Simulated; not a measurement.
## TePb (Fm-3m): band gap by G0W0 on HSE06

How far does one-shot GW move the HSE06 gap of TePb (Fm-3m)?

Main program and level: unnamed code; HSE06, then G0W0 on it, plane waves, PAW.

**The experiments to reproduce.**

- Gap 0.19 eV: direct gap at L; earlier experiment (Expt. column of Table 1); 4 K; bulk crystal (literature value) (quoted in “Electronic band structure of epitaxial PbTe (111) thin films observed by angle-resolved photoemission spectroscopy”, 2017, arxiv:1704.07516).

- Gap 0.37 eV: thermally activated gap from Seebeck maximum; Seebeck coefficient maximum; bulk crystal (Bridgman-grown p-type crystal, maximum near 450-500 K) (“Site-Specific Contributions to the Band Inversion in a Topological Crystalline Insulator”, 2015, arxiv:1506.06328).

- Gap 0.32 eV: direct gap at L; earlier experiment (Expt. column of Table 1); 300 K; bulk crystal (literature value) (quoted in “Electronic band structure of epitaxial PbTe (111) thin films observed by angle-resolved photoemission spectroscopy”, 2017, arxiv:1704.07516).

## (1) Starting point

Symmetry: Fm-3m, No. 225, cubic system. Conventional cell: a = 6.462 Å, b = 6.462 Å, c = 6.462 Å, α = 90.00°, β = 90.00°, γ = 90.00°. Te has 6 Pb at 3.23 Å nearest. Pb has 6 Te at 3.23 Å nearest. Farther neighbours and most contacts between anions are not listed.

The cell and positions come from the Crystallography Open Database and are kept as given unless a step says otherwise. Spin-orbit coupling is left out unless a step names it. The default PAW set here is soft_2. Its files were made with PBE.

## (2) HSE06 levels on the mesh and at listed points

HSE06 mixes in a quarter of exact exchange at short range.

This step: DFT, HSE06, plane waves, PAW.

input.yaml

```yaml
crystal:
  lattice:
    - [0.0, 3.231, 3.231]
    - [3.231, 0.0, 3.231]
    - [3.231, 3.231, 0.0]
  atoms:
    - { symbol: Te, position: [0.5, 0.5, 0.5] }
    - { symbol: Pb, position: [0.0, 0.0, 0.0] }
kpoints:
  mp_grid: { grid: [4, 4, 4] }
  band_path:
    path:
      - [0.0, 0.0, 0.0]
      - [0.5, 0.0, 0.5]
      - [0.625, 0.25, 0.625]
      - [0.375, 0.375, 0.75]
      - [0.5, 0.5, 0.5]
      - [0.5, 0.25, 0.75]
    npoints: 1
hamiltonian:
  xc: hse06
scf:
  occupations: { method: fixed }
  n_extra_bands: 4
output:
  eigenvalues: true
```

The run is started by

```bash
$ dft run input.yaml --threads 3 --pin off --max-ram 92160MiB --backend cuda --events-out ev --progress --plain --runs-dir out --devices 1 --max-vram 13GiB  # rebuilt from the run's record
```

Numbers of over 12 decimals in the logs are rounded to 6 here.

Log:

```text
scf.n_extra_bands = 4 over 15 filled bands (N_el = 30.0): the run solves 19 bands
GPUs: using 1 of 1 available (devices: 1).
Engine: dft, x86_64-unknown-linux-gnu
Pseudopotentials: kind: paw
Pseudopotential: Te, paw, valence charge 16, recommended cutoff 420 eV (normal), Te.paw
Pseudopotential: Pb, paw, valence charge 14, recommended cutoff 420 eV (normal), Pb.paw
Functional definition: HSE06
  parameter a = 0.25
  parameter omega = 0.11/bohr
  exchange = pbe_x - a*pbe_x_sr(omega) + a*exact_x_sr(omega)
  correlation = pbe_c
davidson cushion auto → on  (no smearing: the cushion is to keep the highest requested band from converging to the state above it; pin scf.eigensolver.cushion to override)
device memory: the entry about to start is reckoned to put 1.0 GiB on a device that reports 25.6 GiB free (of which the cap on the GPU budget leaves the run 13.0 GiB)
GPU FFT provider: cuFFT
GPU libraries: cuBLAS 13.8.2, cuFFT 12.4.0, cuSOLVER 12.3.4
Crystal: 2 atoms, lattice volume = 67.459 Å³
Basis set: ecut = 420 eV, 1363 PW (Γ)
Bands: 19, of which v1, the nominal top of the filled ones, is band 15 counted from 1 (14 counted from 0)
Symmetry: 48 space group operations
Space group: Fm-3m (ITA 225), of the structure as read, at distance tolerance 4.1e-5 Å
k-points: 8 of 64
Non-local potential: Te, projectors of the file, l = 0: 2, l = 1: 2, l = 2: 2, l = 3: 2
Non-local potential: Pb, projectors of the file, l = 0: 2, l = 1: 2, l = 2: 2, l = 3: 2
PAW form: soft (Blöchl's): semilocal exchange-correlation on the pseudo side does not see the compensation charge
PAW frozen core: Te, regenerated for the run's functional, and the local potential with it (the file was generated under x = pbe(κ = 0.804, μ = 0.219515), c = pbe(β = 0.066725))
PAW frozen core: Pb, regenerated for the run's functional, and the local potential with it (the file was generated under x = pbe(κ = 0.804, μ = 0.219515), c = pbe(β = 0.066725))
PAW one-centre angular grid: Te, 590 points (default); XC on 64 Gauss nodes
PAW one-centre angular grid: Pb, 590 points (default); XC on 64 Gauss nodes
Initial density: superposition of atomic densities (neutral atoms: chi_scale 0, normalization atom), corrected by the library's trained network
Initial wavefunctions: pseudopotential atomic-orbital guess
GPU buffer pool allocated for 32768 grid points (all kernels)
GPU transforms: local potential and band sums: pruned to the plane-wave sphere, on 30×32×32
Functional: x = pbe(κ = 0.804, μ = 0.219515), c = pbe(β = 0.066725), warm-up for x = pbe(κ = 0.804, μ = 0.219515) + 0.25 (exact − pbe) at short range (hse, ω = 0.207870 Å⁻¹), c = pbe(β = 0.066725); HSE06 as pw.x's `hse` composes it (authors' and Libxc's form: `xc: wpbeh`)
SCF iter   1: F=—  HF=-18887.157450 eV  |F-HF|=—  |Δ(HF+E_count)|=         —  Δρ=6.81e-4  dr2=3.65e-4  ethr=1.77e-3  ⟨swp⟩=10.8  Hψ=674  notcnv=0
preconditioner: auto → none  [insulator: Δε(μ)=0.729 eV  Ē_g=14.767 eV  n_scr=14 (ndim 8)  ℏωp=20.2 eV  f_vac=0.014]
SCF iter   2: F=—  HF=-18887.158212 eV  |F-HF|=—  |Δ(HF+E_count)|=   7.62e-4  Δρ=2.77e-4  dr2=5.70e-5  ethr=1.22e-6  ⟨swp⟩=6.4  Hψ=634  notcnv=0  defer=6
SCF iter   3: F=-18887.158259 eV  HF=-18887.158246 eV  |F-HF|=1.30e-5  |Δ(HF+E_count)|=   3.44e-5  Δρ=1.32e-4  dr2=1.12e-5  ethr=1.90e-7  ⟨swp⟩=4.6  Hψ=414  notcnv=0  defer=2
SCF 1 stopped early in 3 iterations: F = -18887.158259 eV  dr2 = 1.12e-5
  greatest PAW one-centre occupation: 0.998 electrons in one spin orbital (limit 2), on the Te atom at site 0 (counted from 0), in its partial waves of l = 2
device memory: the entry about to start is reckoned to put 1.7 GiB on a device that reports 25.5 GiB free (of which the cap on the GPU budget leaves the run 13.0 GiB)
GPU FFT provider: cuFFT
GPU libraries: cuBLAS 13.8.2, cuFFT 12.4.0, cuSOLVER 12.3.4
Initial density: handed on by an earlier stage of this run
Initial wavefunctions: those handed on with the density
GPU buffer pool allocated for 32768 grid points (all kernels)
GPU transforms: local potential and band sums: pruned to the plane-wave sphere, on 30×32×32
Functional: x = pbe(κ = 0.804, μ = 0.219515) + 0.25 (exact − pbe) at short range (hse, ω = 0.207870 Å⁻¹), c = pbe(β = 0.066725); HSE06 as pw.x's `hse` composes it (authors' and Libxc's form: `xc: wpbeh`)
Exchange kernel: α = 0.2500, screened, ω = 0.2079 Å⁻¹, Wigner–Seitz truncation, v(0) = 1039.9895 eV·Å³, q-mesh 4×4×4, nearest image of the exchange supercell L = 18.28 Å, pair-density grid 18×18×18, without the augmentation charges, whose exchange is taken in its separable form by FFT convolution over the k-point mesh (sized by the pseudopotential files, 25×25×25 at the most), smooth part of the exact exchange by density-matrix convolution in up to 1.74 GiB of GPU memory as planned if the GPU has room (build and FFT work areas not counted)
Frozen-core exchange: fock
SCF iter   1: F=—  HF=-18895.288706 eV  |F-HF|=—  |Δ(HF+E_count)|=         —  Δρ=5.08e-3  dr2=1.50e-2  ethr=3.75e-7  ⟨swp⟩=8.2  Hψ=872  notcnv=0
preconditioner: auto → none  [insulator: Δε(μ)=1.104 eV  Ē_g=16.503 eV  n_scr=14 (ndim 8)  ℏωp=20.2 eV  f_vac=0.013]
SCF iter   2: F=—  HF=-18895.283937 eV  |F-HF|=—  |Δ(HF+E_count)|=   4.77e-3  Δρ=1.69e-3  dr2=1.85e-3  ethr=3.75e-7  ⟨swp⟩=5.0  Hψ=655  notcnv=0
SCF iter   3: F=—  HF=-18895.288820 eV  |F-HF|=—  |Δ(HF+E_count)|=   4.88e-3  Δρ=9.39e-4  dr2=6.58e-4  ethr=3.75e-7  ⟨swp⟩=4.6  Hψ=588  notcnv=0
iter 4 solved again at ethr=3.54e-8 eV; its pass at ethr=3.75e-7 eV (dr2=1.06e-5 eV) is discarded
SCF iter   4: F=—  HF=-18895.288629 eV  |F-HF|=—  |Δ(HF+E_count)|=   1.91e-4  Δρ=1.74e-4  dr2=2.25e-5  ethr=3.54e-8  ⟨swp⟩=2.2  Hψ=815  notcnv=0
SCF iter   5: F=—  HF=-18895.288699 eV  |F-HF|=—  |Δ(HF+E_count)|=   7.02e-5  Δρ=1.01e-4  dr2=1.36e-5  ethr=3.54e-8  ⟨swp⟩=4.1  Hψ=442  notcnv=0
SCF iter   6: F=-18895.288696 eV  HF=-18895.288696 eV  |F-HF|=2.35e-7  |Δ(HF+E_count)|=   3.60e-6  Δρ=1.59e-5  dr2=1.22e-6  ethr=3.54e-8  ⟨swp⟩=4.0  Hψ=418  notcnv=0
SCF 2 stopped early in 6 iterations: F = -18895.288696 eV  dr2 = 1.22e-6
hybrid outer 1: dexx = +5.728e-3 eV, tail = 5.74e-5 eV
GPU FFT provider: cuFFT
GPU libraries: cuBLAS 13.8.2, cuFFT 12.4.0, cuSOLVER 12.3.4
GPU buffer pool allocated for 32768 grid points (all kernels)
GPU transforms: local potential and band sums: pruned to the plane-wave sphere, on 30×32×32
Exchange kernel: α = 0.2500, screened, ω = 0.2079 Å⁻¹, Wigner–Seitz truncation, v(0) = 1039.9895 eV·Å³, q-mesh 4×4×4, nearest image of the exchange supercell L = 18.28 Å, pair-density grid 18×18×18, without the augmentation charges, whose exchange is taken in its separable form by FFT convolution over the k-point mesh (sized by the pseudopotential files, 25×25×25 at the most), smooth part of the exact exchange by density-matrix convolution in up to 1.74 GiB of GPU memory as planned if the GPU has room (build and FFT work areas not counted)
Frozen-core exchange: fock
SCF iter   1: F=—  HF=-18895.288631 eV  |F-HF|=—  |Δ(HF+E_count)|=         —  Δρ=3.68e-5  dr2=1.62e-6  ethr=9.57e-7  ⟨swp⟩=2.2  Hψ=338  notcnv=0
preconditioner: auto → none  [insulator: Δε(μ)=1.119 eV  Ē_g=16.489 eV  n_scr=14 (ndim 8)  ℏωp=20.2 eV  f_vac=0.013]
iter 2 solved again at ethr=9.77e-11 eV; its pass at ethr=5.17e-9 eV (dr2=2.93e-8 eV) is discarded
SCF iter   2: F=-18895.288631 eV  HF=-18895.288631 eV  |F-HF|=1.12e-8  |Δ(HF+E_count)|=   9.66e-8  Δρ=1.15e-5  dr2=6.41e-8  ethr=9.77e-11  ⟨swp⟩=2.9  Hψ=886  notcnv=0
SCF 3 converged in 2 iterations: F = -18895.288631 eV  dr2 = 6.41e-8
hybrid outer 2: dexx = +1.573e-7 eV, tail = 1.46e-7 eV, Δε = 2.56e-3 eV (about 3.00e-4 eV left of the loop's levels)
device memory: the entry about to start is reckoned to put 0.4 GiB on a device that reports 25.5 GiB free (of which the cap on the GPU budget leaves the run 13.0 GiB)
NSCF: frozen V_eff on 6 k-points
hybrid SCF converged: 2 outer / 8 inner (+3 warm-up), last move |dexx| = 1.57e-7 eV, tail = 1.46e-7 eV
Stability not checked: this state was not tested for a lower state beside it, because the functional holds exact exchange (a hybrid, or Hartree-Fock), whose exchange loop this test does not read (fock_operator; see scf.lower_state_search)
Free energy (F): -18895.288631 eV
Frozen-core exchange: fock
Harris-Foulkes:  -18895.288631 eV  (|F-HF|=1.12e-8)
Internal energy: -18895.288631 eV  (E = F + TS)
E sigma→0 (E₀):  -18895.288631 eV
Fermi energy:    8.445074 eV
--- Per-component energies (eV) ---
  E_band       = -372.773007
  E_kinetic    = 467.353872
  E_local      = -2383.781443  (includes V_loc(G=0)·N_el)
  E_nonlocal   = 38.453238
  E_hartree    = 1257.035355
  E_xc         = -276.249262
  E_vxc        = -190.022848  (∫ρ·V_xc dr)
  E_exx        = -76.509426  (= α·E_x^exact, valence–valence)
  E_paw        = -15068.821854  (= ΣΔE_a)
  E_vpaw       = -665.826583  (= ΣTr[D̂ρ^β])
  E_aug_tail   = -0.000148  (compensation charges beyond the density's cutoff)
  E_ewald      = -2852.919164
  E_core_change = 0.150202  (= ΣΔE_core)
  E_smearing   = -0.000000  (= −TS)
  E_closure    = -0.000000  (closes the sum)
  Σ components = -18895.288631   (vs F -18895.288631, Δ=0.00e0)
--- Band table (eV; the first three rows and the last of 8) ---
  k-point 0: bands = [... 11 lower, 2.5547, 6.8575, 6.8575, 6.8575, 13.1802, 13.1802, 13.1802, 14.8176]
  k-point 1: bands = [... 11 lower, 0.8521, 7.0345, 7.0345, 7.7378, 11.0220, 11.3508, 11.3508, 14.9918]
  k-point 2: bands = [... 11 lower, -0.9591, 7.3315, 7.3315, 8.4451, 9.5635, 10.0736, 10.0736, 17.5550]
  k-point 7: bands = [... 11 lower, -0.2244, 4.1605, 4.1605, 7.9742, 10.5501, 14.2922, 14.2922, 16.0705]
```

It took 7.6 s on 1 × NVIDIA H100 80GB HBM3 (shared by 6 runs) with 3 threads of AMD EPYC 7R13 (Zen 3), shared host; peak memory 1.1 GiB; 13 s of CPU time.

Numbers from this step:

```
gap                     : 1.118 eV
valence top at          : L
conduction bottom at    : L
least direct gap        : 1.118 eV
exact-exchange fraction : 0.25
```

Over mesh and listed points the gap is 1.118 eV, direct, at k = (0.500, 0.500, 0.500).

(Continued in part 2 of 2.)

[Paths, hosts, dates, memory and timing lines, banners, echoed tables and standing remarks are left out of the program output.]

[Logs are printed without paths, hosts, clocks, repeated set-up lines and the standing remarks that a program may print on its own settings, such as how far it seeks lower states.]

[Runs of the session that timed out or met a known fault of the program may be left out.]

[Cells called generated may have been cut or substituted from an entry of the Crystallography Open Database or the Materials Project.]

[Hosts, paths, dates, database ids (printed as entryN), source tags and the programs' standing remarks are cut or masked in the printed files.]

[Where an RPA ε∞ is given, it is that of the G0W0 mesh and is not shown converged in it. Names of k-points follow the symmetry that the program found, which can be lower than the space group named. Band edges on a path are those of the sampled points; other points can move an edge, and change direct to indirect where valleys lie close.]

[Hybrid gaps are those of their k-mesh and are not shown converged in it.]
